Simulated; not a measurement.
# V_O (+2) in a 96-atom cell of TiO2 (Pbcn), part 2 of 2

Wanted: the geometry of V_O at charge +2 in TiO2 (Pbcn), and the states that it brings. We take a cell of 96 host atoms with 1 O taken out.

Plane-wave PAW DFT, r2SCAN; relaxation and single points of a defect supercell at fixed charge in a uniform background.

So far: The starting structure; Relaxation, r2SCAN.

## Step 3: Single point

Level of this step: plane-wave PAW DFT, r2SCAN; single point of a charged defect supercell on the structure relaxed with r2SCAN; PAW set soft_1.

The relaxed structure is kept and the sampling changed to a 2×2×2 shifted mesh. This run also reports how far each state near the gap is spread.

The sampling is now a 2×2×2 shifted mesh.

qp2.point/input.yaml

```yaml
crystal:
  checkpoint: "../qp2.relax.run"
  host: checkpoint
total_charge: 2
basis:
  ecutwfc: 500
  xc_grid: 2
hamiltonian:
  xc: r2scan
  pseudopotentials: { kind: paw, paw: { folder: soft_1 } }
kpoints:
  mp_grid: { grid: [2, 2, 2], shift: [0.5, 0.5, 0.5] }
scf:
  occupations: { method: fermi_dirac, width: 0.01 }
  max_iter: 100
output:
  forces: true
  eigenvalues: true
  charged_corrections:
    epsilon: [8.12, 6.56, 7.66]
    static_epsilon: [96.87, 32.6, 88.33]
    defect_position: [0.385565, 0.559081, 0.540417]
  eigenstates: { localisation: true }
  populations: true
checkpoint:
  read: "../qp2.relax.run"
  write: "../qp2.point.run"
  compress: false
  write_wavefunctions: false
  write_every: 100000
```

On the command line:

```console
$ dft run input.yaml --threads 8 --pin off --max-ram 15073MiB --backend cpu --events-out ev --progress --plain --runs-dir out
```

Numbers of over 12 decimals in the logs are rounded to 6 here.

The program printed:

```text
[...]
crystal.checkpoint: the structure is that of <dir>, a `relax` run, at its step 6: its result, under r2scan at a charge of 2 e; 95 atoms read, 0 with a starting moment; crystal.structure_sha256 for this input is
[...]
Crystal: 95 atoms, lattice volume = 981.528 Å³
Basis set: ecut = 500 eV, 24899 PW (Γ), exchange–correlation on 144×162×144 points (8 copies of the dense FFT grid, shifted against one another)
Bands: 475, of which v1, the nominal top of the filled ones, is band 380 counted from 1 (379 counted from 0)
Symmetry: 1 space group operations
[...]
k-points: 4 of 8 (time reversal used)
[...]
Stability of the state it starts from, as read at its close in the unpolarized treatment: not read negative (Ritz values of 1 − χ₀K, real part plus size of imaginary part, from 1.0 to 1.3, by its mixing steps under no symmetry)
[...]
SCF iter   6: F=-116133.280389 eV  HF=-116133.280389 eV  |F-HF|=1.25e-8  |Δ(HF+E_count)|=   2.65e-8  Δρ=1.61e-6  dr2=2.80e-8  dr2_τ=2.29e-9  ethr=1.32e-11  ⟨swp⟩=3.0  Hψ=4952  notcnv=0
SCF 1 converged in 6 iterations: F = -116133.280389 eV  dr2 = 2.80e-8
[...]
SCF converged after 6 iterations
Free energy (F): -116133.280389 eV
[...]
Internal energy: -116133.280389 eV  (E = F + TS)
E sigma→0 (E₀):  -116133.280389 eV
Fermi energy:    9.988087 eV
[...]
--- Forces (eV/Å), atoms counted from 1 ---
  atom   1  Ti    -0.00779547    -0.01826919    -0.00813904
  atom   2  Ti     0.00318298     0.00410327    -0.00754166
  [... 4 atoms left out ...]
  atom   7  O      0.00144693     0.00559555     0.00337221
  [... 9 atoms left out ...]
  atom  17  O     -0.00193144     0.00370276     0.00635949
  [... 1 atom left out ...]
  atom  19  O      0.00356223     0.00667010     0.00252710
  [... 16 atoms left out ...]
  atom  36  O     -0.00010105     0.00112332     0.00336066
  [... 2 atoms left out ...]
  atom  39  Ti     0.00629774    -0.00518731    -0.00549211
  [... 1 atom left out ...]
  atom  41  O     -0.00984506     0.01027011    -0.00217989
  [... 11 atoms left out ...]
  atom  53  O      0.00527716     0.00117107     0.00903855
  [... 7 atoms left out ...]
  atom  61  Ti    -0.00288767    -0.00346079    -0.00423470
  [... 13 atoms left out ...]
  atom  75  Ti    -0.00180134     0.00501669     0.01220668
  [... 17 atoms left out ...]
  atom  93  O     -0.00169260    -0.01470237    -0.00469059
  [... 2 atoms left out ...]
  max |Σ_I F_I| component: 3.00e-3 eV/Å
[...]
F Makov-Payne    = n/a  (the rows are of the electrons' constant alone; dft place-levels tells what screens the charge)
[...]
--- Band table (eV) ---
[...]
[... further k-points left out ...]
--- Löwdin populations: 95 sites ---
  site symbol       q [e]
     0     Ti     10.4975
     1     Ti     10.4843
  [... 4 atoms left out ...]
     6      O      6.7145
  [... 9 atoms left out ...]
    16      O      6.7131
  [... 1 atom left out ...]
    18      O      6.7068
  [... 16 atoms left out ...]
    35      O      6.7113
  [... 2 atoms left out ...]
    38     Ti     10.5356
  [... 1 atom left out ...]
    40      O      6.7200
  [... 11 atoms left out ...]
    52      O      6.7350
  [... 7 atoms left out ...]
    60     Ti     10.5176
  [... 13 atoms left out ...]
    74     Ti     10.5284
  [... 17 atoms left out ...]
    92      O      6.7213
  [... 2 atoms left out ...]
  spilling = 0.003183 (of n_electrons = 760.000000)
```

It took 2 min on 8 threads of Arm Neoverse V2, shared host; peak memory 9.9 GiB.

Under r2SCAN at a 2×2×2 shifted mesh the largest force component on this structure is 0.02 eV/Å.

States next to the filling edge at the first k-point, on the run's own zero (eigenstates.tsv). The participation number counts the atoms that a state is spread over, of 95; bands count from 0.

```csv
spin,band,energy (eV),occupation,participation,largest share on,share
both,374,8.243,2.00,42.3,O33,0.06
both,375,8.250,2.00,42.7,O42,0.06
both,376,8.281,2.00,48.6,O23,0.05
both,377,8.307,2.00,34.6,O30,0.08
both,378,8.333,2.00,32.4,O53,0.09
both,379,8.380,2.00,53.0,O7,0.05
both,380,11.593,0.00,32.9,Ti74,0.08
both,381,11.631,0.00,35.1,Ti49,0.06
both,382,11.649,0.00,40.8,Ti38,0.06
both,383,11.665,0.00,32.0,Ti38,0.07
both,384,11.680,0.00,37.2,Ti37,0.05
```

Under r2SCAN at the first k-point of a 2×2×2 shifted mesh, the highest filled state is spread over 53 of 95 atoms, and the lowest empty one, 3.21 eV above it, is spread over 33 of 95 atoms.

Valence electrons by atom (Löwdin), nearest atoms first, with the excess over far atoms of the same element, which can also hold differences between inequivalent host sites (the log counts sites from 0):

```csv
atom,distance from the centre (Å),electrons,excess
Ti75,2.25,10.528,0.041
Ti61,2.29,10.518,0.030
Ti39,2.30,10.536,0.048
O53,2.48,6.735,0.040
O93,2.50,6.721,0.026
O41,2.69,6.720,0.025
O17,2.71,6.713,0.018
O19,2.71,6.707,0.012
```

From the caveats of place-levels on the r2SCAN run of this state at a 2×2×2 shifted mesh, each cut to its opening words:

- charge +2: it parts from the run at its places by a charge that spreads by about 4.4 Å along one vector (1.6 Å or more is wide), by its potential at epsilon [8.12, 6.56, [...]
- charge +2: its alignment with the host at atomic sites is doubtful: the mean over the far sites moves by +0.0585 eV from their farther parts to their nearer, more than [...]
- charge +2: its displacements don't fall off away from the defect: farther atoms stand 0.02 Å off the host's places

## Step 4: What came out

```
charge                                                                 : +2
total moment                                                           : none, the run has no spin polarisation
energy gained in the first finished relaxation of this state as set up : 5.00 eV, from the randomly displaced start
largest displacement from the ideal sites                              : 0.43 Å
atoms nearest to the centre                                            : Ti 2.25, Ti 2.29, Ti 2.30, O 2.48, O 2.50, O 2.69, O 2.71, O 2.71, O 2.75 Å
highest filled state at the first k-point                              : spread over 53 of 95 atoms
lowest empty state at the first k-point                                : 3.21 eV above it, spread over 33 of 95 atoms
```

At charge +2 the cell relaxes by 5.00 eV from its start (a figure that depends in part on that start) in its first finished relaxation; after the last one (r2SCAN) atoms stand up to 0.43 Å from the ideal sites; at the first k-point the highest filled state is spread over 53 of 95 atoms and the lowest empty one lies 3.21 eV above it. place-levels (r2SCAN) holds charge +2 at 0 μB, and puts (+2/+1) at 3.02 eV above the valence top, with a gap of 3.05 eV. The energy fell by 4.996 eV from the randomly displaced start; against the sites as typed, Ti39 ends farthest off, by 0.43 Å, once the mean shift is taken out. Against a neutral run at the same places, place-levels reads the difference in charge as wide (4.39 Å where it is widest against the cell, wide from 1.57 Å); the carrier so read can be that of either run. Keep in mind: r2SCAN makes the gap too small and tends to spread out bound carriers.

[Logs are printed without paths, hosts, clocks, repeated set-up lines and the standing remarks that a program may print on its own settings, such as how far it seeks lower states.]

[Hosts, paths, dates, database ids (printed as entryN), source tags and the programs' standing remarks are cut or masked in the printed files.]

[A defect's name tells the site on which it was built; relaxed atoms can leave that site.]

[For some hosts the program warned that the k-mesh of the response run may be too coarse for force constants and the static dielectric constant; such warnings are not shown here.]
